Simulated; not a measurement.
# B_Ga in GaBO3 (R-3c), charge +1

Wanted: the geometry of B_Ga at charge +1 in GaBO3 (R-3c), and the states that it brings. We take a cell of 80 host atoms with 1 Ga taken out and 1 B put in.

Calculated with an electronic-structure code; plane-wave PAW DFT, PBEsol; relaxation and single points of a defect supercell at fixed charge in a uniform background.

## (1) The starting structure

The cell holds 80 atoms: 15 Ga, 17 B and 48 O. Its edges and angles: a = 10.832 Å, b = 10.832 Å, c = 10.832 Å, α = 50.1°, β = 50.1°, γ = 50.1°. It derives from GaBO3 (space group R-3c). Nearest the centre at fractional (0.500, 0.500, 0.500): B72 at 0.00 Å, O46 at 1.99 Å, O38 at 1.99 Å, O59 at 1.99 Å, O70 at 1.99 Å, O15 at 1.99 Å, O27 at 1.99 Å, B63 at 2.90 Å. The cell carries charge +1.

Coordinates:

```xyz
80
Lattice="4.5849 2.6471 9.4498 -4.5849 2.6471 9.4498 0.0000 -5.2942 9.4498" Properties=species:S:1:pos:R:3 pbc="T T T"
Ga    0.0000    0.0000    7.0874
Ga    0.0000    0.0000    0.0000
B     0.0000    0.0000    3.5437
B     0.0000    0.0000   10.6311
O     0.9120    1.3235    8.2686
O    -1.6022    0.1281    8.2686
O     0.6902   -1.4516    8.2686
O     1.6022   -0.1281    5.9062
O    -0.6902    1.4516    5.9062
O    -0.9120   -1.3235    5.9062
Ga    0.0000   -2.6471   11.8123
Ga    0.0000   -2.6471    4.7249
B     0.0000   -2.6471    8.2686
B     0.0000   -2.6471   15.3560
O     0.9120   -1.3235   12.9935
O    -1.6022   -2.5190   12.9935
O     0.6902   -4.0987   12.9935
O     1.6022   -2.7752   10.6311
O    -0.6902   -1.1955   10.6311
O    -0.9120   -3.9706   10.6311
Ga   -2.2925    1.3235   11.8123
Ga   -2.2925    1.3235    4.7249
B    -2.2925    1.3235    8.2686
B    -2.2925    1.3235   15.3560
O    -1.3804    2.6471   12.9935
O    -3.8947    1.4516   12.9935
O    -1.6022   -0.1281   12.9935
O    -0.6902    1.1955   10.6311
O    -2.9827    2.7752   10.6311
O    -3.2045    0.0000   10.6311
Ga   -2.2925   -1.3235   16.5372
Ga   -2.2925   -1.3235    9.4498
B    -2.2925   -1.3235   12.9935
B    -2.2925   -1.3235   20.0809
O    -1.3804    0.0000   17.7185
O    -3.8947   -1.1955   17.7185
O    -1.6022   -2.7752   17.7185
O    -0.6902   -1.4516   15.3560
O    -2.9827    0.1281   15.3560
O    -3.2045   -2.6471   15.3560
Ga    2.2925    1.3235   11.8123
Ga    2.2925    1.3235    4.7249
B     2.2925    1.3235    8.2686
B     2.2925    1.3235   15.3560
O     3.2045    2.6471   12.9935
O     0.6902    1.4516   12.9935
O     2.9827   -0.1281   12.9935
O     3.8947    1.1955   10.6311
O     1.6022    2.7752   10.6311
O     1.3804    0.0000   10.6311
Ga    2.2925   -1.3235   16.5372
Ga    2.2925   -1.3235    9.4498
B     2.2925   -1.3235   12.9935
B     2.2925   -1.3235   20.0809
O     3.2045    0.0000   17.7185
O     0.6902   -1.1955   17.7185
O     2.9827   -2.7752   17.7185
O     3.8947   -1.4516   15.3560
O     1.6022    0.1281   15.3560
O     1.3804   -2.6471   15.3560
Ga    0.0000    2.6471   16.5372
Ga    0.0000    2.6471    9.4498
B     0.0000    2.6471   12.9935
B     0.0000    2.6471   20.0809
O     0.9120    3.9706   17.7185
O    -1.6022    2.7752   17.7185
O     0.6902    1.1955   17.7185
O     1.6022    2.5190   15.3560
O    -0.6902    4.0987   15.3560
O    -0.9120    1.3235   15.3560
Ga    0.0000    0.0000   21.2622
B     0.0000    0.0000   14.1748
B     0.0000    0.0000   17.7185
B     0.0000    0.0000   24.8058
O     0.9120    1.3235   22.4434
O    -1.6022    0.1281   22.4434
O     0.6902   -1.4516   22.4434
O     1.6022   -0.1281   20.0809
O    -0.6902    1.4516   20.0809
O    -0.9120   -1.3235   20.0809
```

Screening for the image-charge correction: ε∞ = (3.90, 3.90, 3.48), ε0 = (10.39, 10.39, 11.08), from a response run on this crystal (DFPT, PBEsol) at that run's own cell.

The cell's shortest repeat is 9.2 Å.

The run is spin-polarised, with the moment locked to 1 μB.

## (2) Relaxation, PBEsol

Random displacements of about 0.05 Å break the site symmetry at the start, so that the relaxation can reach a distorted minimum if there is one. Forces are taken at one point at (¼, ¼, ¼). The cell holds 1 electron fewer than the neutral one, with a uniform background that keeps it neutral on the whole. The electron count is odd, so at least one spin is unpaired; this run locks the moment at 1 μB.

qp1_M1.relax/input.yaml

```yaml
crystal:
  lattice:
    - [2.29245231, 1.32354796, 4.72492267]
    - [-2.29245231, 1.32354796, 4.72492267]
    - [0.0, -2.64709591, 4.72492267]
  atoms:
    - { symbol: Ga, position: [0.5, 0.5, 0.5] }
    - { symbol: Ga, position: [0.0, 0.0, 0.0] }
    - { symbol: B, position: [0.25, 0.25, 0.25] }
    - { symbol: B, position: [0.75, 0.75, 0.75] }
    - { symbol: O, position: [0.94892307, 0.55107693, 0.25] }
    - { symbol: O, position: [0.25, 0.94892307, 0.55107693] }
    - { symbol: O, position: [0.55107693, 0.25, 0.94892307] }
    - { symbol: O, position: [0.75, 0.05107693, 0.44892307] }
    - { symbol: O, position: [0.44892307, 0.75, 0.05107693] }
    - { symbol: O, position: [0.05107693, 0.44892307, 0.75] }
  supercell: [2, 2, 2]
  defects: [{ substitution: { at: 71, symbol: B } }]
total_charge: 1
basis:
  ecutwfc: 420
  xc_grid: 2
hamiltonian:
  xc: pbesol
kpoints:
  mp_grid: { grid: [1, 1, 1], shift: [0.25, 0.25, 0.25] }
magnetization:
  spin_polarized: true
  initial_magnetization: 1
  spin_locking: { lock_magnetization: hard }
scf:
  occupations: { method: fixed }
  max_iter: 80
output:
  forces: true
  charged_corrections: { epsilon: [3.9, 3.9, 3.48], static_epsilon: [10.39, 10.39, 11.08] }
relax:
  f_tol: 0.02
  max_steps: 80
  random_displacement: { amplitude: 0.05, seed: 8427 }
checkpoint:
  write: "../qp1_M1.relax.run"
  compress: false
  write_wavefunctions: true
  write_every: 100000
```

Run with:

```
dft run input.yaml --threads 4 --pin off --max-ram 7536MiB --backend cpu --events-out ev --progress --plain --runs-dir out
```

Numbers of over 12 decimals in the logs are rounded to 6 here.

Log:

```text
[... repeated set-up lines and file paths are left out, and long positions are rounded to six places ...]
Engine: dft, aarch64-unknown-linux-gnu
Pseudopotentials: kind: paw
Pseudopotential: Ga, paw, valence charge 13, recommended cutoff 420 eV (normal), Ga.paw
Pseudopotential: B, paw, valence charge 3, recommended cutoff 420 eV (normal), B.paw
Pseudopotential: O, paw, valence charge 6, recommended cutoff 420 eV (normal), O.paw
Functional definition: PBEsol
  exchange = pbesol_x
  correlation = pbesol_c
Crystal: 80 atoms, lattice volume = 688.139 Å³
Basis set: ecut = 420 eV, 13447 PW (Γ), exchange–correlation on 150×150×150 points (8 copies of the dense FFT grid, shifted against one another)
Bands: 347, of which v1, the nominal top of the filled ones, is band 267 counted from 1 (266 counted from 0)
Symmetry: 1 space group operations
k-points: 1
Non-local potential: Ga, projectors of the file, l = 0: 2, l = 1: 2, l = 2: 3, l = 3: 1
Non-local potential: B, projectors of the file, l = 0: 2, l = 1: 2, l = 2: 1
Non-local potential: O, projectors of the file, l = 0: 2, l = 1: 2, l = 2: 1
PAW form: soft (Blöchl's): semilocal exchange-correlation on the pseudo side does not see the compensation charge
PAW frozen core: Ga, regenerated for the run's functional, and the local potential with it (the file was generated under x = pbe(κ = 0.804, μ = 0.219515), c = pbe(β = 0.066725))
PAW frozen core: B, regenerated for the run's functional, and the local potential with it (the file was generated under x = pbe(κ = 0.804, μ = 0.219515), c = pbe(β = 0.066725))
PAW frozen core: O, regenerated for the run's functional, and the local potential with it (the file was generated under x = pbe(κ = 0.804, μ = 0.219515), c = pbe(β = 0.066725))
PAW one-centre angular grid: Ga, 590 points (default); XC on 64 Gauss nodes
PAW one-centre angular grid: B, 110 points (default); XC on 64 Gauss nodes
PAW one-centre angular grid: O, 110 points (default); XC on 64 Gauss nodes
Initial density: superposition of atomic densities (chi_scale 0.1, normalization cell, long waves kept (reshape's long-wave potential 0.38 eV rms))
Starting moments: Σ|m| = 1 μB on 80 of 80 sites
Initial wavefunctions: pseudopotential atomic-orbital guess
Functional: x = pbesol(κ = 0.804, μ = 0.123457), c = pbesol(β = 0.046)
SCF iter   1: F=—  HF=-85745.560720 eV  |F-HF|=—  |Δ(HF+E_count)|=         —  Δρ=6.84e-2 (↑6.59e-2 ↓6.84e-2)  dr2=8.04e1  dr2_m=3.99e-1  M=1.000 μB ∫|m|=1.035 μB  β_m=0.30  ethr=3.10e-3  ⟨swp⟩=5.0  Hψ=1926  notcnv=0  defer=156
preconditioner: auto → Resta (q_TF=auto, 2.615 Å⁻¹)  ε∞=3.9  [insulator: Δε(μ)=0.047 eV  Ē_g=19.309 eV  n_scr=210 (ndim 8)  ℏωp=32.7 eV  f_vac=0.000  ε∞_Penn≈3.9]
spin=Collinear: Resta preconditioning applied to the charge; magnetization (m = ρ↑ − ρ↓) channel mixes plain (no charge-response kernel on spin).
SCF iter   2: F=—  HF=-85727.949303 eV  |F-HF|=—  |Δ(HF+E_count)|=    1.76e1  Δρ=4.37e-2 (↑4.19e-2 ↓4.37e-2)  dr2=3.16e1  dr2_m=1.60e-1  M=1.000 μB ∫|m|=1.045 μB  β_m=0.50  ethr=3.10e-3  ⟨swp⟩=2.0  Hψ=1158  notcnv=0  defer=152
SCF iter   3: F=—  HF=-85719.618268 eV  |F-HF|=—  |Δ(HF+E_count)|=    8.33e0  Δρ=3.49e-2 (↑1.76e-2 ↓3.49e-2)  dr2=1.77e1  dr2_m=8.52e-1  M=1.000 μB ∫|m|=1.145 μB  β_m=0.44  ethr=3.10e-3  ⟨swp⟩=4.0  Hψ=1078  notcnv=0  defer=156
SCF iter   4: F=—  HF=-85716.889289 eV  |F-HF|=—  |Δ(HF+E_count)|=    2.73e0  Δρ=1.75e-2 (↑7.36e-3 ↓1.75e-2)  dr2=3.63e0  dr2_m=3.70e-1  M=1.000 μB ∫|m|=1.154 μB  β_m=0.52  ethr=3.10e-3  ⟨swp⟩=2.5  Hψ=856  notcnv=0  defer=156
SCF iter   5: F=—  HF=-85716.775011 eV  |F-HF|=—  |Δ(HF+E_count)|=   1.14e-1  Δρ=1.56e-2 (↑6.06e-3 ↓1.56e-2)  dr2=3.30e0  dr2_m=2.64e-1  M=1.000 μB ∫|m|=1.138 μB  β_m=0.45  ethr=6.81e-4  ⟨swp⟩=2.5  Hψ=1136  notcnv=0  defer=157
SCF iter   6: F=—  HF=-85716.542607 eV  |F-HF|=—  |Δ(HF+E_count)|=   2.32e-1  Δρ=1.08e-2 (↑3.34e-3 ↓1.08e-2)  dr2=1.23e0  dr2_m=1.52e-1  M=1.000 μB ∫|m|=1.136 μB  β_m=0.42  ethr=6.18e-4  ⟨swp⟩=2.0  Hψ=669  notcnv=0  defer=157
SCF iter   7: F=—  HF=-85716.449633 eV  |F-HF|=—  |Δ(HF+E_count)|=   9.30e-2  Δρ=4.45e-3 (↑2.10e-3 ↓4.45e-3)  dr2=2.48e-1  dr2_m=2.57e-2  M=1.000 μB ∫|m|=1.118 μB  β_m=0.48  ethr=2.30e-4  ⟨swp⟩=2.0  Hψ=867  notcnv=0  defer=157
SCF iter   8: F=—  HF=-85716.473101 eV  |F-HF|=—  |Δ(HF+E_count)|=   2.35e-2  Δρ=6.37e-3 (↑1.22e-3 ↓6.37e-3)  dr2=3.87e-1  dr2_m=6.01e-2  M=1.000 μB ∫|m|=1.129 μB  β_m=0.43  ethr=4.66e-5  ⟨swp⟩=2.0  Hψ=760  notcnv=0  defer=157
SCF iter   9: F=—  HF=-85716.463077 eV  |F-HF|=—  |Δ(HF+E_count)|=   1.00e-2  Δρ=3.00e-3 (↑7.01e-4 ↓3.00e-3)  dr2=8.41e-2  dr2_m=1.30e-2  M=1.000 μB ∫|m|=1.126 μB  β_m=0.50  ethr=4.66e-5  ⟨swp⟩=2.0  Hψ=546  notcnv=0  defer=157
SCF iter  10: F=—  HF=-85716.464582 eV  |F-HF|=—  |Δ(HF+E_count)|=   1.51e-3  Δρ=2.80e-3 (↑5.41e-4 ↓2.80e-3)  dr2=7.42e-2  dr2_m=1.09e-2  M=1.000 μB ∫|m|=1.128 μB  β_m=0.40  ethr=1.58e-5  ⟨swp⟩=2.0  Hψ=726  notcnv=0  defer=157
SCF iter  11: F=—  HF=-85716.462141 eV  |F-HF|=—  |Δ(HF+E_count)|=   2.44e-3  Δρ=1.28e-3 (↑3.10e-4 ↓1.28e-3)  dr2=1.66e-2  dr2_m=2.30e-3  M=1.000 μB ∫|m|=1.129 μB  β_m=0.47  ethr=1.39e-5  ⟨swp⟩=2.0  Hψ=545  notcnv=0  defer=157
SCF iter  12: F=—  HF=-85716.461501 eV  |F-HF|=—  |Δ(HF+E_count)|=   6.41e-4  Δρ=7.68e-4 (↑1.57e-4 ↓7.68e-4)  dr2=6.23e-3  dr2_m=8.63e-4  M=1.000 μB ∫|m|=1.128 μB  β_m=0.45  ethr=3.12e-6  ⟨swp⟩=1.5  Hψ=628  notcnv=0  defer=157
SCF iter  13: F=—  HF=-85716.462459 eV  |F-HF|=—  |Δ(HF+E_count)|=   9.59e-4  Δρ=3.30e-4 (↑1.15e-4 ↓3.30e-4)  dr2=1.22e-3  dr2_m=1.49e-4  M=1.000 μB ∫|m|=1.130 μB  β_m=0.40  ethr=1.17e-6  ⟨swp⟩=2.0  Hψ=584  notcnv=0  defer=154
SCF iter  14: F=—  HF=-85716.462408 eV  |F-HF|=—  |Δ(HF+E_count)|=   5.14e-5  Δρ=2.89e-4 (↑5.16e-5 ↓2.89e-4)  dr2=7.07e-4  dr2_m=1.38e-4  M=1.000 μB ∫|m|=1.130 μB  β_m=0.42  ethr=2.29e-7  ⟨swp⟩=1.5  Hψ=584  notcnv=0  defer=154
SCF iter  15: F=—  HF=-85716.462440 eV  |F-HF|=—  |Δ(HF+E_count)|=   3.18e-5  Δρ=4.82e-4 (↑3.56e-5 ↓4.82e-4)  dr2=2.10e-3  dr2_m=3.46e-4  M=1.000 μB ∫|m|=1.130 μB  β_m=0.30  ethr=1.33e-7  ⟨swp⟩=1.5  Hψ=543  notcnv=0  defer=154  recentre
SCF iter  16: F=—  HF=-85716.462412 eV  |F-HF|=—  |Δ(HF+E_count)|=   2.84e-5  Δρ=1.50e-4 (↑1.87e-5 ↓1.50e-4)  dr2=1.99e-4  dr2_m=3.62e-5  M=1.000 μB ∫|m|=1.130 μB  β_m=0.31  ethr=1.33e-7  ⟨swp⟩=1.0  Hψ=542  notcnv=0  defer=154
SCF iter  17: F=—  HF=-85716.462411 eV  |F-HF|=—  |Δ(HF+E_count)|=   2.58e-7  Δρ=3.12e-5 (↑9.59e-6 ↓3.12e-5)  dr2=8.17e-6  dr2_m=1.33e-6  M=1.000 μB ∫|m|=1.130 μB  β_m=0.32  ethr=1.88e-9  ⟨swp⟩=2.0  Hψ=1694  notcnv=0
[...]
SCF iter  12: F=—  HF=-85722.372646 eV  |F-HF|=—  |Δ(HF+E_count)|=   3.66e-6  Δρ=2.29e-4 (↑3.70e-6 ↓2.29e-4)  dr2=4.76e-4  dr2_m=8.34e-5  M=1.000 μB ∫|m|=1.097 μB  β_m=0.64  ethr=3.91e-7  ⟨swp⟩=1.0  Hψ=546  notcnv=0  defer=148
SCF iter  13: F=—  HF=-85722.372649 eV  |F-HF|=—  |Δ(HF+E_count)|=   3.93e-6  Δρ=7.39e-5 (↑1.36e-6 ↓7.39e-5)  dr2=5.00e-5  dr2_m=8.61e-6  M=1.000 μB ∫|m|=1.097 μB  β_m=0.82  ethr=8.93e-8  ⟨swp⟩=1.0  Hψ=546  notcnv=0  defer=148
SCF iter  14: F=—  HF=-85722.373748 eV  |F-HF|=—  |Δ(HF+E_count)|=   1.10e-3  Δρ=8.59e-5 (↑1.27e-6 ↓8.59e-5)  dr2=6.70e-5  dr2_m=1.16e-5  M=1.000 μB ∫|m|=1.097 μB  β_m=0.48  ethr=9.39e-9  ⟨swp⟩=1.0  Hψ=617  notcnv=0  defer=148
SCF iter  15: F=—  HF=-85722.373748 eV  |F-HF|=—  |Δ(HF+E_count)|=   1.39e-7  Δρ=4.06e-5 (↑5.43e-7 ↓4.06e-5)  dr2=1.50e-5  dr2_m=2.57e-6  M=1.000 μB ∫|m|=1.097 μB  β_m=0.74  ethr=9.39e-9  ⟨swp⟩=1.0  Hψ=546  notcnv=0  defer=148
SCF iter  16: F=—  HF=-85722.373748 eV  |F-HF|=—  |Δ(HF+E_count)|=   3.76e-8  Δρ=8.14e-6 (↑2.51e-7 ↓8.14e-6)  dr2=5.94e-7  dr2_m=1.05e-7  M=1.000 μB ∫|m|=1.097 μB  β_m=0.58  ethr=2.81e-9  ⟨swp⟩=1.0  Hψ=546  notcnv=0  defer=148
iter 17 did not close the SCF: its close was put off for a magnetic moment that had not settled (scf_convergence_deferred on its scf_iter line)
SCF iter  17: F=-85722.373748 eV  HF=-85722.373748 eV  |F-HF|=1.54e-8  |Δ(HF+E_count)|=   2.88e-9  Δρ=1.42e-6 (↑1.05e-7 ↓1.42e-6)  dr2=1.84e-8  dr2_m=3.15e-9  M=1.000 μB ∫|m|=1.097 μB  β_m=0.65  ethr=1.88e-11  ⟨swp⟩=1.0  Hψ=1248  notcnv=0
SCF iter  18: F=—  HF=-85722.373748 eV  |F-HF|=—  |Δ(HF+E_count)|=   4.51e-9  Δρ=1.42e-5 (↑8.70e-8 ↓1.42e-5)  dr2=1.83e-6  dr2_m=3.17e-7  M=1.000 μB ∫|m|=1.097 μB  β_m=0.34  ethr=3.46e-12  ⟨swp⟩=1.0  Hψ=546  notcnv=0  defer=148  recentre
iter 19 did not close the SCF: its close was put off for a magnetic moment that had not settled (scf_convergence_deferred on its scf_iter line)
SCF iter  19: F=-85722.373748 eV  HF=-85722.373748 eV  |F-HF|=4.79e-8  |Δ(HF+E_count)|=   4.55e-9  Δρ=2.51e-6 (↑4.47e-8 ↓2.51e-6)  dr2=5.72e-8  dr2_m=9.93e-9  M=1.000 μB ∫|m|=1.097 μB  β_m=0.17  ethr=3.46e-12  ⟨swp⟩=1.0  Hψ=1248  notcnv=0
SCF iter  20: F=-85722.373748 eV  HF=-85722.373748 eV  |F-HF|=0.00e0  |Δ(HF+E_count)|=  1.31e-10  Δρ=5.42e-8 (↑2.44e-8 ↓5.42e-8)  dr2=3.10e-11  dr2_m=4.11e-12  M=1.000 μB ∫|m|=1.097 μB  ethr=3.46e-12  ⟨swp⟩=1.0  Hψ=1248  notcnv=0
SCF 12 converged in 20 iterations: F = -85722.373748 eV  dr2 = 3.10e-11
relax step  12: F+E_penalty+E_count = -85722.37374763 eV  Δ(F+E_penalty+E_count) = -3.071e-4 eV  max|allowed force component| = 1.398e-2 eV/Å  Δτ_max = 0.0041 Å  (20 SCF iters, accepted)
NSCF: frozen V_eff on 1 k-points
the band table was solved once a step of the walk had ended and its energy, with any forces and stress, was formed, with the checks that follow a solve (2908 applications of the Hamiltonian). They found nothing against the state; [...]
SCF converged after 20 iterations
Stability checked in part: among states of this total moment the steps that led to this state did not find it unstable. No probe was made; neither looks for a lower state of another moment (fixed_total_moment; see scf.lower_state_search)
Magnetization: 1.0000 μB (267.0000 up, 266.0000 down)
Absolute magnetization: 1.0987 μB (∫|ρ↑−ρ↓|, with the PAW one-centre terms)
Spin contamination: 0.0016 ħ² per cell (⟨S²⟩ above its minimum at these occupations)
Per-site moments (μB) at R_I (Å): [(-2.722205352683059e-5, 0.818523), (5.099398479813103e-5, 0.813257), (-2.079947799514286e-5, 0.569632), [... 77 left out ...]
Free energy (F): -85722.373748 eV
Harris-Foulkes:  -85722.373748 eV  (|F-HF|=0.00e0)
Internal energy: -85722.373748 eV  (E = F + TS)
E sigma→0 (E₀):  -85722.373748 eV
Fermi energy:    7.778429 (↑ 7.411891, ↓ 7.778429) eV
--- Per-component energies (eV) ---
  E_band       = -664.656768
  E_kinetic    = 11016.485704
  E_local      = -43470.615145  (includes V_loc(G=0)·N_el)
  E_nonlocal   = 9065.214036
  E_hartree    = 18461.656089
  E_xc         = -5012.504676
  E_vxc        = -5942.569347  (∫ρ·V_xc dr)
  E_paw        = -38040.697473  (= ΣΔE_a)
  E_vpaw       = -8256.603364  (= ΣTr[D̂ρ^β])
  E_aug_tail   = 0.118998  (compensation charges beyond the density's cutoff)
  E_ewald      = -37756.919853
  E_core_change = 14.888573  (= ΣΔE_core)
  E_smearing   = -0.000000  (= −TS)
  E_closure    = 0.000000  (closes the sum)
  E_deformation_potential = 16.837601  (in the stress; not in F)
  Σ components = -85722.373748   (vs F -85722.373748, Δ=0.00e0)
--- Forces (eV/Å), atoms counted from 1 ---
  atom   1  Ga    -0.00124440     0.00125200    -0.00034793
  atom   2  Ga    -0.00108838    -0.00245576     0.00087342
  [... 12 atoms left out ...]
  atom  15  O     -0.00128562    -0.00301333    -0.00101248
  [... 11 atoms left out ...]
  atom  27  O     -0.00010554    -0.00111684     0.00171467
  [... 5 atoms left out ...]
  atom  33  B     -0.00114648     0.00326347    -0.00068853
  [... 4 atoms left out ...]
  atom  38  O      0.00069808     0.00221713     0.00022773
  [... 5 atoms left out ...]
  atom  44  B      0.00168934     0.00577156    -0.00200898
  [... 1 atom left out ...]
  atom  46  O     -0.00351052    -0.00052599    -0.00090233
  [... 12 atoms left out ...]
  atom  59  O     -0.00271905    -0.00129014     0.00053588
  [... 3 atoms left out ...]
  atom  63  B      0.01397532    -0.00266036    -0.00079518
  [... 6 atoms left out ...]
  atom  70  O     -0.00021543    -0.00169281    -0.00189899
  [... 1 atom left out ...]
  atom  72  B      0.00179291     0.00040456    -0.00359599
  [... 8 atoms left out ...]
  max |Σ_I F_I| component: 4.87e-6 eV/Å
--- Charged-cell corrections in eV (Makov–Payne, q = +1.000 e, ε = [10.390, 10.390, 11.080]) ---
  F (periodic)     = -85722.373748  (uncorrected; the corrections below are reported, never added to it)
  E_corr1          = +0.220341  (monopole, q²α_M/2ε̄L, of the cell on which ε is isotropic)
  F Makov-Payne    = -85722.153407  (F + E_corr1; no measured alignment; for a localised charge, not one spread in a band: unchecked)
  no potential alignment in this run, which stands beside a crystal: run the host's input off dft write-host-input, and read the two finished runs by dft place-levels (neither reads a slab, a wire or a sheet, whose cell leaves a vacuum)
--- Band table (eV) ---
  k-point 0 ↑: bands = ["-13.2544", "-12.3850", "-12.2149", "-12.2136", [... 339 left out ...] "20.1710", "20.2045", "20.3292", "20.3739"]
  k-point 0 ↓: bands = ["-13.2524", "-12.3750", "-12.2124", "-12.2111", [... 339 left out ...] "20.1794", "20.2189", "20.3402", "20.3800"]
--- Relaxed structure (12 steps of the walk, 11 accepted, 0 SCFs on fresh bases) ---
  F+E_penalty+E_count = -85722.37374763 eV   max|allowed force component| = 1.398e-2 eV/Å
  atoms:
    - { symbol: Ga, position: [0.249475, 0.247849, 0.248579] }
    - { symbol: Ga, position: [0.003077, 0.001389, 0.002053] }
    [... 12 atoms left out ...]
    - { symbol: O, position: [0.469638, 0.264376, 0.628324] }
    [... 11 atoms left out ...]
    - { symbol: O, position: [0.266037, 0.627712, 0.468560] }
    [... 5 atoms left out ...]
    - { symbol: B, position: [0.124850, 0.624522, 0.620989] }
    [... 4 atoms left out ...]
    - { symbol: O, position: [0.398932, 0.521907, 0.701784] }
    [... 5 atoms left out ...]
    - { symbol: B, position: [0.864445, 0.385526, 0.369447] }
    [... 1 atom left out ...]
    - { symbol: O, position: [0.629413, 0.467905, 0.265072] }
    [... 12 atoms left out ...]
    - { symbol: O, position: [0.702698, 0.397334, 0.522573] }
    [... 3 atoms left out ...]
    - { symbol: B, position: [0.626032, 0.620457, 0.123904] }
    [... 6 atoms left out ...]
    - { symbol: O, position: [0.523518, 0.701104, 0.398013] }
    [... 1 atom left out ...]
    - { symbol: B, position: [0.537227, 0.535633, 0.536304] }
    [... 8 atoms left out ...]
```

The job ended after 7.6 min (4 threads of Arm Neoverse V2, shared host; peak memory 3 GiB; 30 min of CPU time).

Step by step:

| step | energy less that of the first step (eV) | largest force component (eV/Å) |
| --- | --- | --- |
| 1 | 0.0000 | 3.0690 |
| 2 | -2.5987 | 1.4633 |
| 3 | -3.6022 | 1.0218 |
| 4 | -4.0089 | 1.4330 |
| 5 | -4.3410 | 0.9045 |
| 6 | -4.8553 | 1.5837 |
| 7 | -5.3612 | 0.9226 |
| 8 | -5.7617 | 0.6438 |
| 9 | -5.9061 | 0.0821 |
| 10 | -5.8688 | 0.3367 |
| 11 | -5.9110 | 0.0447 |
| 12 | -5.9113 | 0.0140 |

Relaxation step 10 was tried and not accepted.

The atoms that moved most (Å, from the sites as typed, ahead of the random displacement, the mean shift of all atoms taken out):

| atom | dx | dy | dz | length |
| --- | --- | --- | --- | --- |
| B72 | 0.000 | 0.000 | 1.032 | 1.032 |
| O59 | -0.210 | 0.017 | -0.022 | 0.211 |
| O70 | 0.090 | -0.190 | -0.022 | 0.211 |
| O38 | 0.119 | 0.173 | -0.022 | 0.211 |
| O27 | -0.063 | 0.013 | -0.119 | 0.136 |
| O15 | 0.022 | -0.061 | -0.119 | 0.135 |
| O46 | 0.043 | 0.049 | -0.119 | 0.135 |
| O10 | -0.113 | -0.039 | -0.029 | 0.123 |

The largest force component ends at 0.0140 eV/Å, within the tolerance of 0.02 eV/Å. The energy fell by 5.91 eV, counted from the randomly displaced start.

Neighbours of B72 at the end:

| atom | distance (Å) |
| --- | --- |
| O70 | 1.406 |
| O59 | 1.406 |
| O38 | 1.406 |
| B73 | 2.571 |
| B24 | 2.574 |
| B14 | 2.574 |
| B44 | 2.574 |
| O46 | 2.868 |
| O15 | 2.868 |
| O27 | 2.869 |
| O35 | 2.869 |
| O67 | 2.869 |
| O56 | 2.870 |

Among the atoms that came to bonding distance: O38–B72 1.41 Å (from 1.99); O59–B72 1.41 Å (from 1.99); O70–B72 1.41 Å (from 1.99).

(Part 1 of 2 ends here.)

[Logs are printed without paths, hosts, clocks, repeated set-up lines and the standing remarks that a program may print on its own settings, such as how far it seeks lower states.]

[Hosts, paths, dates, database ids (printed as entryN), source tags and the programs' standing remarks are cut or masked in the printed files.]

[A defect's name tells the site on which it was built; relaxed atoms can leave that site.]

[For some hosts the program warned that the k-mesh of the response run may be too coarse for force constants and the static dielectric constant; such warnings are not shown here.]
